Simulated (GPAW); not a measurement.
## CdCl2 (R-3m): G0W0 with GPAW, start to end

Wanted: ground state, empty states, screening and self-energy for CdCl2 (R-3m).

Method: LDA and many-body steps on it, plane waves, in GPAW 26.7.0.

The database entry behind the starting cell has ideal inner coordinates that were not refined, so it need not match the best structure at ambient conditions.

**1. The structure**

Symmetry: R-3m, No. 166, trigonal system. The conventional cell has a = 3.850 Å, b = 3.850 Å, c = 17.460 Å, α = 90.00°, β = 90.00°, γ = 120.00°. Nearest to Cd lie 6 Cl at 2.66 Å. Nearest to Cl lie 3 Cd at 2.66 Å. Farther neighbours and most contacts between anions are not listed.

Coordinates:

```cif
data_structure
_symmetry_space_group_name_H-M 'R-3m:H'
_symmetry_Int_Tables_number 166
_cell_length_a 3.8500
_cell_length_b 3.8500
_cell_length_c 17.4600
_cell_angle_alpha 90.000
_cell_angle_beta 90.000
_cell_angle_gamma 120.000
_cell_volume 224.13
loop_
_atom_site_label
_atom_site_type_symbol
_atom_site_symmetry_multiplicity
_atom_site_Wyckoff_symbol
_atom_site_fract_x
_atom_site_fract_y
_atom_site_fract_z
_atom_site_occupancy
Cd1 Cd 3 a 0.00000 0.00000 0.00000 1
Cl1 Cl 6 c 0.33333 0.66667 0.91667 1
```

The cell and positions come from the Crystallography Open Database and are kept as given unless a step says otherwise.

**2. Ground state**

This step: GPAW 26.7.0; DFT, LDA, plane waves, PAW.

The ground-state density comes first.

Contents of run.py:

```python
import json
import numpy as np
from gpaw.mpi import world
from ase import Atoms
from gpaw import GPAW, PW, FermiDirac

atoms = Atoms(['Cd', 'Cl', 'Cl'],
    cell=[[1.9250000000, 1.1113992682, 5.8200000000],
      [-1.9250000000, 1.1113992682, 5.8200000000],
      [0.0000000000, -2.2227985364, 5.8200000000]],
    scaled_positions=[[0.0000000000, 0.0000000000, 0.0000000000],
      [0.2500000000, 0.2500000000, 0.2500000000],
      [0.7500000000, 0.7500000000, 0.7500000000]],
    pbc=(True, True, True))
calc = GPAW(mode=PW(450),
    xc='LDA',
    kpts={'size': (8, 8, 8), 'gamma': True},
    occupations=FermiDirac(0.001),
    nbands=-7,
    convergence={'density': 1e-6, 'bands': -3},
    maxiter=100,
    txt='gs.txt')
atoms.calc = calc
res = {'energy': atoms.get_potential_energy()}
kpts = calc.get_ibz_k_points()
res['kpts'] = kpts
res['eigenvalues'] = [calc.get_eigenvalues(kpt=k) for k in range(len(kpts))]
res['n_electrons'] = calc.get_number_of_electrons()
calc.write('gs.gpw')

if world.rank == 0:
    with open('result.json', 'w') as f:
        json.dump(res, f, default=lambda x: x.tolist())
```

The run is started by

```console
> mpirun -n 4 gpaw python run.py
```

Numbers of over 12 decimals in the logs are rounded to 6 here.

Log:

```text
__  _  _
 | _ |_)|_||  |
 |__||  | ||/\| - 26.7.0

Input parameters:
  mode=PW(ecut=450.000000),
  convergence={'density': 1e-06, 'bands': -3},
  kpts=MonkhorstPack(size=(8, 8, 8), gamma=True),
  maxiter=100,
  nbands=-7,
  occupations=Occupations(name='fermi-dirac', width=0.001, fixmagmom=False),
  xc=XC(name='LDA')
  [... matrices ...]
Diagonalizing LCAO Hamiltonian
Converting LCAO to pw mode

       Cl

       Cl

       Cd

Atoms  # Å, Bohr magnetons
|   | symbol |        x |        y |         z |    initial magnetic moments |
| 0 |     Cd | 0.000000 | 0.000000 |  0.000000 | ( 0.0000,  0.0000,  0.0000) |
| 1 |     Cl | 0.000000 | 0.000000 |  4.365000 | ( 0.0000,  0.0000,  0.0000) |
| 2 |     Cl | 0.000000 | 0.000000 | 13.095000 | ( 0.0000,  0.0000,  0.0000) |

Unit cell  # Å
| periodic |         x |         y |        z |  lengths |    angles |
|      yes |  1.925000 |  1.111399 | 5.820000 | 6.230027 | 35.996439 |
|      yes | -1.925000 |  1.111399 | 5.820000 | 6.230027 | 35.996439 |
|      yes |  0.000000 | -2.222799 | 5.820000 | 6.230027 | 35.996439 |

Number of symmetries: 12
Symmetry operations  # r_c * U_cc + t_c -> r_c
|    | kind |            matrix            |
|  0 |  E   |  1, 0, 0,  0, 1, 0,  0, 0, 1 |
|  1 |  σ   |  1, 0, 0,  0, 0, 1,  0, 1, 0 |
|  2 |  σ   |  0, 1, 0,  1, 0, 0,  0, 0, 1 |
|  3 |  C3  |  0, 1, 0,  0, 0, 1,  1, 0, 0 |
|  4 |  C3  |  0, 0, 1,  1, 0, 0,  0, 1, 0 |
|  5 |  σ   |  0, 0, 1,  0, 1, 0,  1, 0, 0 |
|  6 |  C2  |  0, 0,-1,  0,-1, 0, -1, 0, 0 |
|  7 |  S6  |  0, 0,-1, -1, 0, 0,  0,-1, 0 |
|  8 |  S6  |  0,-1, 0,  0, 0,-1, -1, 0, 0 |
|  9 |  C2  |  0,-1, 0, -1, 0, 0,  0, 0,-1 |
| 10 |  C2  | -1, 0, 0,  0, 0,-1,  0,-1, 0 |
| 11 |  i   | -1, 0, 0,  0,-1, 0,  0, 0,-1 |

BZ-sampling:
  Number of BZ points: 512
  Number of IBZ points: 65

  Monkhorst-Pack size: [8, 8, 8]
  Monkhorst-Pack shift: [0.0625, 0.0625, 0.0625]

K-points  # in reciprocal-cell coordinates
|     |                                coordinates |     weight |
|   0 | (  0.00000000,   0.00000000,   0.00000000) | 0.00195312 |
|   1 | (  0.12500000,   0.00000000,  -0.12500000) | 0.01171875 |
|   2 | (  0.12500000,   0.00000000,   0.00000000) | 0.01171875 |
|   3 | (  0.12500000,   0.12500000,  -0.12500000) | 0.01171875 |
|   4 | (  0.12500000,   0.12500000,   0.00000000) | 0.01171875 |
|   5 | (  0.12500000,   0.12500000,   0.12500000) | 0.00390625 |
|   6 | (  0.25000000,  -0.12500000,  -0.12500000) | 0.01171875 |
|   7 | (  0.25000000,   0.00000000,  -0.25000000) | 0.01171875 |
|   8 | (  0.25000000,   0.00000000,  -0.12500000) | 0.02343750 |
|   9 | (  0.25000000,   0.00000000,   0.00000000) | 0.01171875 |
| ... |                                            |            |
|  64 | (  0.50000000,   0.50000000,   0.50000000) | 0.00195312 |

Plane wave coefficients: 1647
Cutoff: 450.000000 eV

Spin-components: 1 (collinear spins)
Bands:           20
Projectors:      16
Spin-degeneracy: 2
Datatype:        complex128

  Storage: CPU
  Wave functions: 34_257_600 bytes (8_564_400 per core)
  Projectors: 39_396_240 bytes (9_849_060 per core)
  [... matrices ...]
Parallelization:
  kpt:    4
  domain: 1
  band:   1

Density:
  Valence electrons: 26.0
  Components: 1
  Grid points: [32 32 32]
  Charge: 0.0  # |e|

Potential:
  Grid points: [32 32 32]

species:
  Cd:
    name:    Cadmium
    Z:       48.0
    valence: 12
    core:    36
    charge:  0.0  # [|e|]
    compensation charges:
      type: gauss
      rc: 0.38  # [Å]
      lmax: 2
    cutoffs:
      filter: 2.12  # [Å]
      core: 2.62  # [Å]
    projectors
    | kind |    occ | energy [eV] | rcut [Å] |
    |   5s |  2.000 |      -5.950 |    1.191 |
    |   5p |  0.000 |      -1.328 |    1.228 |
    |   4d | 10.000 |     -11.904 |    1.164 |
    |    s |        |      21.261 |    1.191 |
    |    p |        |      25.883 |    1.228 |
    |    d |        |      15.307 |    1.164 |

    Using partial waves for Cd as LCAO basis

  Cl:
    name:    Chlorine
    Z:       17.0
    valence: 7
    core:    10
    charge:  0.0  # [|e|]
    compensation charges:
      type: gauss
      rc: 0.25  # [Å]
      lmax: 2
    cutoffs:
      filter: 1.40  # [Å]
      core: 1.49  # [Å]
    projectors
    | kind |    occ | energy [eV] | rcut [Å] |
    |   3s |  2.000 |     -20.688 |    0.794 |
    |   3p |  5.000 |      -8.701 |    0.794 |
    |    s |        |       6.523 |    0.794 |
    |    p |        |      18.511 |    0.794 |
    |    d |        |       0.000 |    0.794 |

    Using partial waves for Cl as LCAO basis

Reference energy: -177074.225918  # eV

eigensolver:
  PPCG
  Converge bands: -3
  niter=2

density mixing:
  MSR1-Mixer
  Pratt-step length: 0.05
  Maximum mixing coefficient: 0.75
  Old densities: 10
  SVD Regularization: 0.005
  Good broyden scale: 1.0
  Trust region scale: 1.0
  Backstep threshold: 4.0
  History deletion threshold: 6.0
  Fourier metric: weight=20.0, sigma=0.015

occupation numbers:
  Fermi-Dirac:
    width: 0.0010  # eV

poisson solver:
  ecut: 3600.000000  # eV

xc functional:
  name: None

Initialization done in: 1.385 s

convergence criteria:
- Maximum integral of absolute [dens]ity change: 1e-06 electrons / valence electron
- Maximum [total energy] change in last 3 cyles: 0.0005 eV / valence electron
- Maximum integral of absolute [eigenst]ate change: 4e-08 eV^2 / valence electron
maximum number of iterations: 100

SCF iterations
|iter     |     time |      energy | eigst |  dens |
|iter:   1|  |   -9.902562 | +0.73 |       |
|iter:   2|  |   -9.776515 | -0.34 | -1.23 |
|iter:   3|  |   -9.324962 | -1.13 | -1.27 |
|iter:   4|  |   -9.313190 | -2.63 | -1.80 |
|iter:   5|  |   -9.312239c| -3.73 | -2.32 |
|iter:   6|  |   -9.312208c| -4.69 | -2.91 |
|iter:   7|  |   -9.312205c| -5.89 | -3.60 |
|iter:   8|  |   -9.312205c| -6.95 | -4.12 |
|iter:   9|  |   -9.312205c| -7.57c| -4.66 |
|iter:  10|  |   -9.312205c| -8.04c| -5.55 |
|iter:  11|  |   -9.312205c| -8.48c| -6.24c|

Converged in 11 steps
SCF loop duration: 12.620 s (1.147 s/step)
Energy contributions relative to reference atoms: (reference = -177074.225918)
  [... matrices ...]
Energy contributions:
  Kinetic:          16.313049
  Coulomb:         -15.023942
  Zero:              0.040480
  External:          0.000000
  Xc:              -10.641793
  Entropy:          -0.000000
  Spinorbit:         0.000000
  ----------------------------
  Free energy:      -9.312205
  Extrapolated:     -9.312205

dipole moment: (0.000000, 0.000000, -57.264491)  # |e|*Ang

Fermi level: 2.661
Eigenvalues  # (at kpt = [0.000, 0.000, 0.000])
| band index |      eig [eV] | occ [0-2] |
|          0 |       -12.558 |     2.000 |
|        ... |               |           |
|          5 |        -4.949 |     2.000 |
|          6 |        -4.949 |     2.000 |
|          7 |        -1.987 |     2.000 |
|          8 |         0.505 |     2.000 |
|          9 |         0.505 |     2.000 |
|         10 |         0.936 |     2.000 |
|         11 |         0.936 |     2.000 |
|         12 |         0.939 |     2.000 |
|         13 |         4.234 |     0.000 |
|         14 |         6.963 |     0.000 |
|         15 |         9.885 |     0.000 |
|         16 |         9.885 |     0.000 |
|         17 |        11.868 |     0.000 |
|         18 |        12.677 |     0.000 |
|         19 |        12.677 |     0.000 |

Gap: 3.071 eV
Transition (v -> c):
  (s=0, k=60, n=12, [0.50, 0.50, 0.00]) -> (s=0, k=0, n=13, [0.00, 0.00, 0.00])
Direct/indirect transitions are different
Direct gap: 3.296 eV
Transition at: (s=0, k=0, n=12, [0.00, 0.00, 0.00])
# Writing to gs.gpw (mode='')
  [... matrices ...]
```

It took 16 s on 4 MPI ranks of Arm Neoverse V1, shared host; peak memory 0.89 GiB; 62 s of CPU time.

Numbers from this step:

```
total energy               : -9.312 eV
gap                        : 3.071 eV
k of the valence top       : 0.5, 0.5, 0
k of the conduction bottom : 0, 0, 0
least direct gap           : 3.296 eV
```

The gap is indirect, with the least direct gap 0.22 eV higher.

**3. Empty states on the mesh, 4×4×4 mesh, 261 bands**

The sums over transitions need many empty states on a uniform mesh; this step solves for them.

Contents of run.py:

```python
import json
import numpy as np
from gpaw.mpi import world
from gpaw import GPAW

calc = GPAW('gs.gpw').fixed_density(kpts={'size': (4, 4, 4), 'gamma': True},
    parallel={'domain': 1, 'band': 1},
    txt='nscf.txt')
calc.diagonalize_full_hamiltonian(nbands=261)
calc.write('full.gpw', mode='all')
res = {}
kpts = calc.get_ibz_k_points()
res['kpts'] = kpts
res['eigenvalues'] = [calc.get_eigenvalues(kpt=k) for k in range(len(kpts))]
res['n_electrons'] = calc.get_number_of_electrons()

if world.rank == 0:
    with open('result.json', 'w') as f:
        json.dump(res, f, default=lambda x: x.tolist())
```

The run is started by

```console
> mpirun -n 4 gpaw python run.py
```

Log:

```text
Diagonalizing LCAO Hamiltonian
Converting LCAO to pw mode
convergence criteria:
- Maximum integral of absolute [eigenst]ate change: 4e-08 eV^2 / valence electron
maximum number of iterations: 100

SCF iterations
|iter     |     time |      energy | eigst |  dens |
|iter:   1|  |             | +0.65 |       |
|iter:   2|  |             | -0.58 |       |
|iter:   3|  |             | -1.81 |       |
[...]
|iter:   9|  |             | -6.47 |       |
|iter:  10|  |             | -7.11 |       |
|iter:  11|  |             | -7.70c|       |
SCF steps: 11
  __  _  _
 | _ |_)|_||  |
 |__||  | ||/\| - 26.7.0

Input parameters:
  mode=PW(ecut=450.000000),
  convergence={'density': 1e-06, 'bands': -3},
  gpts=array([32, 32, 32]),
  kpts=MonkhorstPack(size=(4, 4, 4), gamma=True),
  maxiter=100,
  nbands=20,
  occupations=Occupations(name='fermi-dirac', width=0.001, fixmagmom=False),
  parallel={'domain': 1, 'band': 1},
  xc=XC(name='LDA')
Matrix size: 1647x1647
# Writing to full.gpw (mode='all')
  [... matrices ...]

timing:  # [seconds]
  Total: 19.479  # ━━━━━━━━━━━━━━━━━━━━━━━━━━━━━━━━━━━━━━━━━━━━━━━━━━━━━━━━━━
```

The job ended after 25 s (4 MPI ranks; peak memory 1.7 GiB; 100 s of CPU time).

This step gave:

```
gap                                                           : 3.071 eV
k of the valence top                                          : 0.5, 0.5, 0
k of the conduction bottom                                    : 0, 0, 0
least direct gap                                              : 3.296 eV
k points computed                                             : 13
lowest point of the top converged band, above the valence top : 120.5990 eV
```

On this mesh the gap is 3.071 eV.

**4. Screening and self-energy, 4×4×4 mesh, 116 bands, screening to 78 eV**

Now the one-shot GW correction: screening in the RPA, then the self-energy of the levels asked for.

This step: G0W0 on LDA, plane waves, PAW.

Contents of run.py:

```python
import json
import numpy as np
from gpaw.mpi import world
from gpaw.response.g0w0 import G0W0

gw = G0W0('full.gpw',
    filename='gw',
    kpts=[0, 10],
    bands=(11, 15),
    ecut=78,
    nbands=116,
    integrate_gamma='WS',
    ppa=True)
gw.calculate()
res = {mode: {k: v for k, v in r.items() if k != 'sigma_eskwn'}
       for mode, r in gw.all_results.items()}

if world.rank == 0:
    with open('result.json', 'w') as f:
        json.dump(res, f, default=lambda x: x.tolist())
```

The run is started by

```console
> mpirun -n 4 gpaw python run.py
```

Log:

```text
Using integrator: PointIntegrator
FrequencyGridDescriptor(from 0.000+0.000j to 0.000+27.211j eV, 2 points)
Nonperiodic BCs:  [False False False]
Using integrator: PointIntegrator
FrequencyGridDescriptor(from 0.000+0.000j to 0.000+27.211j eV, 2 points)
Nonperiodic BCs:  [False False False]
  ___  _ _ _
 |   || | | |
 | | || | | |
 |__ ||_____|
 |___|

BZ k-points: Symmetries present (total): 12

  [... matrices ...]
64 k-points: 4 x 4 x 4 Monkhorst-Pack grid + [1/8,1/8,1/8]
13 k-points in the irreducible part of the Brillouin zone
       k-points in crystal coordinates                weights
   0:     0.00000000    0.00000000    0.00000000          1/64
   1:     0.25000000    0.00000000   -0.25000000          6/64
   2:     0.25000000    0.00000000    0.00000000          6/64
   3:     0.25000000    0.25000000   -0.25000000          6/64
   4:     0.25000000    0.25000000    0.00000000          6/64
   5:     0.25000000    0.25000000    0.25000000          2/64
   6:     0.50000000    0.00000000    0.00000000          3/64
   7:     0.50000000    0.25000000   -0.25000000          6/64
   8:     0.50000000    0.25000000    0.00000000         12/64
   9:     0.50000000    0.25000000    0.25000000          6/64
          ...
  12:     0.50000000    0.50000000    0.50000000          1/64

Distributing spins, k-points and bands (1 x 2 x 4) over 4 processes
Number of blocks: 1

Quasi particle states:
k-points (IBZ indices): [0, 10]
Band range: (11, 15)
  [... matrices ...]
Computational parameters:
Plane wave cut-off: 78 eV
Number of bands: 116
Coulomb cutoff: None
Broadening: 0.1 eV

fxc modes: GW
Kernel: RPA
Using Godby-Needs plasmon-pole approximation:
  Fitting energy: i*E0, E0 = 1.000 Hartree
Summing all q:

Calculating screened Coulomb potential
No Coulomb truncation
FrequencyGridDescriptor(from 0.000+0.000j to 0.000+27.211j eV, 2 points)
Removing empty qpoint cache files...

Calculating chi0 body with:
    Ground state adapter containing:
    Number of spins: 1
    Number of kpoints: 64
    Number of irreducible kpoints: 13
    Number of completely occupied states: 13
    Number of partially occupied states: 13
    Occupied states memory: 6.5 M / cpu

    Linear response parametrization:
    q_c: [0.0, 0.0, 0.0]
    Number of frequency points: 2
    Planewave cutoff: 78.0
    Number of bands: 116
    Number of planewaves: 111
    Broadening (eta): 1e-06
    comm.size: 4
    kncomm.size: 4
    blockcomm.size: 1

    Memory estimate of potentially large arrays:
        chi0_wGG: 0.376007 M / cpu
Integrating chi0 body.

Symmetries of q_c:
    Direct symmetries (Uq -> q): 12
    Indirect symmetries (TUq -> q): 0
In total 12 allowed symmetries.

  [... matrices ...]
13 groups of equivalent kpoints. 79.6875% reduction.

Integral kind: response function
Integrating chi0 head and wings.

Symmetries of q_c:
    Direct symmetries (Uq -> q): 12
    Indirect symmetries (TUq -> q): 0
In total 12 allowed symmetries.

  [... matrices ...]
13 groups of equivalent kpoints. 79.6875% reduction.

Integral kind: response function wings

Calculating chi0 body with:
    Ground state adapter containing:
    Number of spins: 1
    Number of kpoints: 64
    Number of irreducible kpoints: 13
    Number of completely occupied states: 13
    Number of partially occupied states: 13
    Occupied states memory: 6.5 M / cpu

    Linear response parametrization:
[... the further q-points ...]

Results:
f:      Occupation numbers
eps:     KS-eigenvalues [eV]
vxc:     KS vxc [eV]
exx:     Exact exchange [eV]
sigma:   Self-energies [eV]
dsigma:  Self-energy derivatives
Z:       Renormalization factors
qp:      QP-energies [eV]

k-point 0 (0): (0.000, 0.000, 0.000)                GW
band       f     eps     vxc     exx   sigma  dsigma       Z      qp
                                                                   GW
  11   1.000   0.936 -19.148 -23.106   2.898  -0.259   0.794   0.094
  12   1.000   0.939 -17.408 -21.298   2.828  -0.266   0.790   0.100
  13   0.000   4.234 -14.026  -9.451  -3.149  -0.198   0.835   5.425
  14   0.000   6.963 -10.472  -5.608  -3.567  -0.185   0.844   8.057

k-point 1 (10): (0.500, 0.500, 0.000)                GW
band       f     eps     vxc     exx   sigma  dsigma       Z      qp
                                                                   GW
  11   1.000   1.071 -19.135 -23.038   2.861  -0.258   0.795   0.243
  12   1.000   1.163 -18.874 -22.845   2.899  -0.260   0.794   0.313
  13   0.000   5.248 -14.222  -9.198  -3.312  -0.199   0.834   6.676
  14   0.000   7.369 -11.006  -6.075  -3.577  -0.188   0.842   8.508
```

The job ended after 78 s (4 MPI ranks; peak memory 1.5 GiB).

Numbers from this step:

* G0W0 gap on the points computed: 5.112 eV
* least direct G0W0 gap on the computed points: 5.325 eV
* Z at the valence top: 0.7938
* Z at the conduction bottom: 0.8350
* starting gap on the mesh: 3.071 eV
* k of the valence top: 0.5, 0.5, 0
* k of the conduction bottom: 0, 0, 0

The gap on the mesh goes from 3.07 eV to 5.11 eV, a correction of +2.04 eV.

Limits: finite bands, cutoff and mesh; d shell near the gap, gap tends to lie low; no spin-orbit coupling. v1 is the top filled band, c1 the lowest empty one. Levels before and after the correction, in eV, zero at the valence-band top of each column:

|  | conduction bottom | valence top |
| --- | --- | --- |
| Kohn-Sham | 3.07 | 0.00 |
| G0W0 | 5.11 | 0.00 |

```
                    level  energy (eV)
Kohn-Sham            Γ v2       -0.227
Kohn-Sham            Γ v1       -0.225
Kohn-Sham            Γ c1        3.071
Kohn-Sham            Γ c2        5.799
Kohn-Sham  (0.5 0.5 0) v2       -0.092
Kohn-Sham  (0.5 0.5 0) v1        0.000
Kohn-Sham  (0.5 0.5 0) c1        4.085
Kohn-Sham  (0.5 0.5 0) c2        6.206
     G0W0            Γ v2       -0.219
     G0W0            Γ v1       -0.213
     G0W0            Γ c1        5.112
     G0W0            Γ c2        7.744
     G0W0  (0.5 0.5 0) v2       -0.070
     G0W0  (0.5 0.5 0) v1        0.000
     G0W0  (0.5 0.5 0) c1        6.363
     G0W0  (0.5 0.5 0) c2        8.195
```

**5. Where the time went**

Times are wall times on 4 MPI ranks of Arm Neoverse V1, shared host, good to a factor of about two.

| step | time | share | memory (GiB) |
| --- | --- | --- | --- |
| ground state | 16 s | 13 % | 0.89 |
| empty states on the mesh | 25 s | 21 % | 1.7 |
| screening and self-energy | 78 s | 66 % | 1.5 |

**6. What came out**

| Property | Result |
| --- | --- |
| LDA gap | 3.07 eV, indirect |
| G0W0 gap on the mesh | 5.11 eV |
| GW settings | 4×4×4 mesh, 116 bands, screening to 78 eV, Godby-Needs plasmon pole |
| known limits | not at the basis limit; d shell near the gap, gap tends to lie low; no spin-orbit coupling |

**Reading.** G0W0 moves the gap on the mesh from 3.07 eV to 5.11 eV (+2.04 eV), with Z of 0.79 and 0.83 at the edges. Only 2 of the mesh's irreducible points were corrected, so a valley elsewhere could overtake. The dearest step here is «screening and self-energy». Bands and cutoff are finite, so the gap is not at the basis limit. The miss can reach some tenths of an eV and take either sign; the mesh is an error of its own. These stock PAW sets were not made for GW. In the G0W0 run levels were corrected at 2 k points alone, so a gap called «on the mesh» is the least over those, and an edge elsewhere would be missed. A d shell, filled or nearly so, lies near the gap. One-shot GW converges very slowly in bands there, not always from below, and on a semilocal start the gap tends to come out low; starts rich in exact exchange can overshoot instead. The many-body steps are scalar-relativistic: spin-orbit coupling is not in them.

[Paths, hosts, dates, memory and timing lines, banners, echoed tables and standing remarks are left out of the program output.]

[Logs are printed without paths, hosts, clocks, repeated set-up lines and the standing remarks that a program may print on its own settings, such as how far it seeks lower states.]

[Runs of the session that timed out or met a known fault of the program may be left out.]

[Hosts, paths, dates, database ids (printed as entryN), source tags and the programs' standing remarks are cut or masked in the printed files.]
